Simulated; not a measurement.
# Magnetic state of EuZn2Sb2 from several starts

Aim: find out whether EuZn2Sb2 carries moments, and which collinear order costs least.

Calculated with an electronic-structure code; LDA with U = 6 eV on Eu f; plane-wave spin-polarised DFT, collinear, default PAW files, self-consistent single point.

The experiments to compare with:

“Observation of paramagnetic spin-degeneracy lifting in EuZn2Sb2” (2024, arxiv:2407.14481) reports for EuZn2Sb2, trigonal, by SQUID magnetisation (single crystal grown from Zn-Sb flux, 1.72 K): moment (saturated moment per Eu, field in ab plane above 3.4 T) 6.59 μB [field-polarised saturation moment converted from 70 emu/g, not the zero-field ordered …].

Report form: the programs' logs are mostly left out.

## (1) The structure

Symmetry: P-3m1, No. 164, trigonal system. The conventional cell has a = 4.511 Å, b = 4.511 Å, c = 7.523 Å, α = 90.00°, β = 90.00°, γ = 120.00°. Eu has 6 Sb at 3.29 Å nearest. Nearest to Zn lie 4 Sb at 2.70 to 2.79 Å. Nearest to Sb lie 4 Zn at 2.70 to 2.79 Å and 3 Eu at 3.29 Å. Farther neighbours are not listed.

## (2) Run 1 (ferro +)

The density is converged from the given moments; the state reached depends on that start.

All moments start parallel, the simplest order.

Input file input.yaml:

```yaml
crystal:
  lattice:
    - [4.5108652591, 0.0, 0.0]
    - [-2.2554326296, 3.9065239075, 0.0]
    - [0.0, 0.0, 7.52254615]
  atoms:
    - { symbol: Eu, position: [0.0, 0.0, 0.0], spin: 7.0 }
    - { symbol: Zn, position: [0.66666667, 0.33333333, 0.36150299] }
    - { symbol: Zn, position: [0.33333333, 0.66666667, 0.63849701] }
    - { symbol: Sb, position: [0.66666667, 0.33333333, 0.73257433] }
    - { symbol: Sb, position: [0.33333333, 0.66666667, 0.26742567] }
magnetization:
  spin_polarized: true
kpoints:
  mp_grid: { grid: [10, 10, 6] }
hamiltonian:
  xc: lda
  hubbard:
    sites: [{ species: Eu, l: f, u_eff: 6.0 }]
    projectors: ortho-atomic
scf:
  occupations: { method: fermi_dirac, width: 0.1 }
  lower_state_search: "off"
checkpoint:
  write: ground.run
  compress: false
  write_wavefunctions: false
  write_every: 100000
```

Launch:

```console
> dft run input.yaml --threads 4 --pin off --max-ram 8192MiB --backend cpu --events-out ev --progress --plain --runs-dir out
```

Run time: 27 s. Hardware: 4 threads of Arm Neoverse V2, shared host; peak memory 1 GiB; 100 s of CPU time.

Site moment by atom:

| atom | site moment (μB) |
| --- | --- |
| Eu1 | 6.94 |
| Zn2 | -0.01 |
| Zn3 | -0.01 |
| Sb4 | -0.02 |
| Sb5 | -0.02 |

The run ends ferromagnetic, with moments up to 6.94 μB.

## (3) Order 2, typed as antiferro q=(0,1/2,0) +−

Wavevectors q are in fractions of the reciprocal vectors of the first cell as typed.

Opposed moments come next; the k mesh has the same density, so that energies compare.

The cell is doubled to 10 atoms to hold this order.

input.yaml, the sections that differ from step 2:

```yaml
crystal:
  lattice:
    - [4.5108652591, 0.0, 0.0]
    - [-4.5108652592, 7.813047815, 0.0]
    - [0.0, 0.0, 7.52254615]
  atoms:
    - { symbol: Eu, position: [0.0, 0.0, 0.0], spin: 7.0 }
    - { symbol: Eu, position: [0.0, 0.5, 0.0], spin: -7.0 }
    - { symbol: Zn, position: [0.66666667, 0.166666665, 0.36150299] }
    - { symbol: Zn, position: [0.66666667, 0.666666665, 0.36150299] }
    - { symbol: Zn, position: [0.33333333, 0.333333335, 0.63849701] }
    - { symbol: Zn, position: [0.33333333, 0.833333335, 0.63849701] }
    - { symbol: Sb, position: [0.66666667, 0.166666665, 0.73257433] }
    - { symbol: Sb, position: [0.66666667, 0.666666665, 0.73257433] }
    - { symbol: Sb, position: [0.33333333, 0.333333335, 0.26742567] }
    - { symbol: Sb, position: [0.33333333, 0.833333335, 0.26742567] }
kpoints:
  mp_grid: { grid: [10, 5, 6] }
# magnetization, hamiltonian, scf, checkpoint: as in step 2
```

Elapsed: 57 s, on 4 threads; peak memory 3.5 GiB.

Site moment by atom:

| atom | site moment (μB) |
| --- | --- |
| Eu1 | 6.94 |
| Eu2 | -6.94 |
| Zn3 | 0.00 |
| Zn4 | 0.00 |
| Zn5 | 0.00 |
| Zn6 | 0.00 |
| Sb7 | 0.00 |
| Sb8 | 0.00 |
| Sb9 | 0.00 |
| Sb10 | 0.00 |

The run ends antiferromagnetic, with moments up to 6.94 μB, 0.151 meV an atom above the first run in free energy.

## (4) Energies of the orders

Lowest of the starts tried; no proof of the ground state. Ranking, by row:

| typed order | final state | order kept | energy over the lowest (meV an atom) | energy (meV a magnetic atom) | largest moment (μB) | net moment (μB a cell) | atoms |
| --- | --- | --- | --- | --- | --- | --- | --- |
| ferro + | ferromagnetic | yes | 0 | 0 | 6.937 | 6.999 | 5 |
| antiferro q=(0,1/2,0) +- | antiferromagnetic | yes | 0.151 | 0.755 | 6.942 | 0 | 10 |

## (5) Outcome

```yaml
lowest_state_found: ferromagnetic (typed ferro +)
largest_site_moment_in_that_state: 6.94 μB
net_moment_a_cell_in_that_state: 7 μB
next_state: antiferromagnetic, 0.755 meV a magnetic atom higher
```

What this shows: Of the runs that finished, the ferromagnetic state from the start «ferro +» lies lowest, with moments up to 6.94 μB, 0.76 meV a magnetic atom below the next, an antiferromagnetic state. The two lowest states lie so close that the mesh, the functional or spin–orbit coupling could swap them. The moments on Eu change by no more than 1 % between the orders, so they keep their size.

To bear in mind: Only free energies at a smearing of 0.1 eV are compared; with states at the Fermi level the differences shift at zero width. Only 2 distinct collinear end states were compared; further patterns, canted and longer-period orders are not in the ranking. Computed site moments are spin alone, and a bulk measurement is set against the net moment of the parallel state; measured ones hold the orbital part as well. The cell is a computed entry of a database, at its computed volume; whether it is the phase that this substance takes at low temperature was not checked, so the results belong to this structure alone. The program's own search for lower states was off in the run that this rests on. The 4f shell is half filled, so it carries no orbital moment to first order.

Comparison with the measured values:

| quantity | measured | LDA with U = 6 eV on Eu f |
| --- | --- | --- |
| moment (net of the parallel state, a Eu) (μB) | 6.59 | 7.00 (+6.2 %) |

Measured values from arxiv:2407.14481 (2024).

**Verdict.** The moment is off by +6.2 %. No cell relaxation is part of this session.

[Logs and program files are shortened in this print: banners, set-up blocks, solver, clock and traceback lines can be left out without a mark of their own.]

[Logs are printed without paths, hosts, clocks, repeated set-up lines and the standing remarks that a program may print on its own settings, such as how far it seeks lower states.]

[Hosts, paths, dates, database ids (printed as entryN), source tags and the programs' standing remarks are cut or masked in the printed files.]

[Where a cell is said to come from a database of computed structures, the database is the Materials Project.]
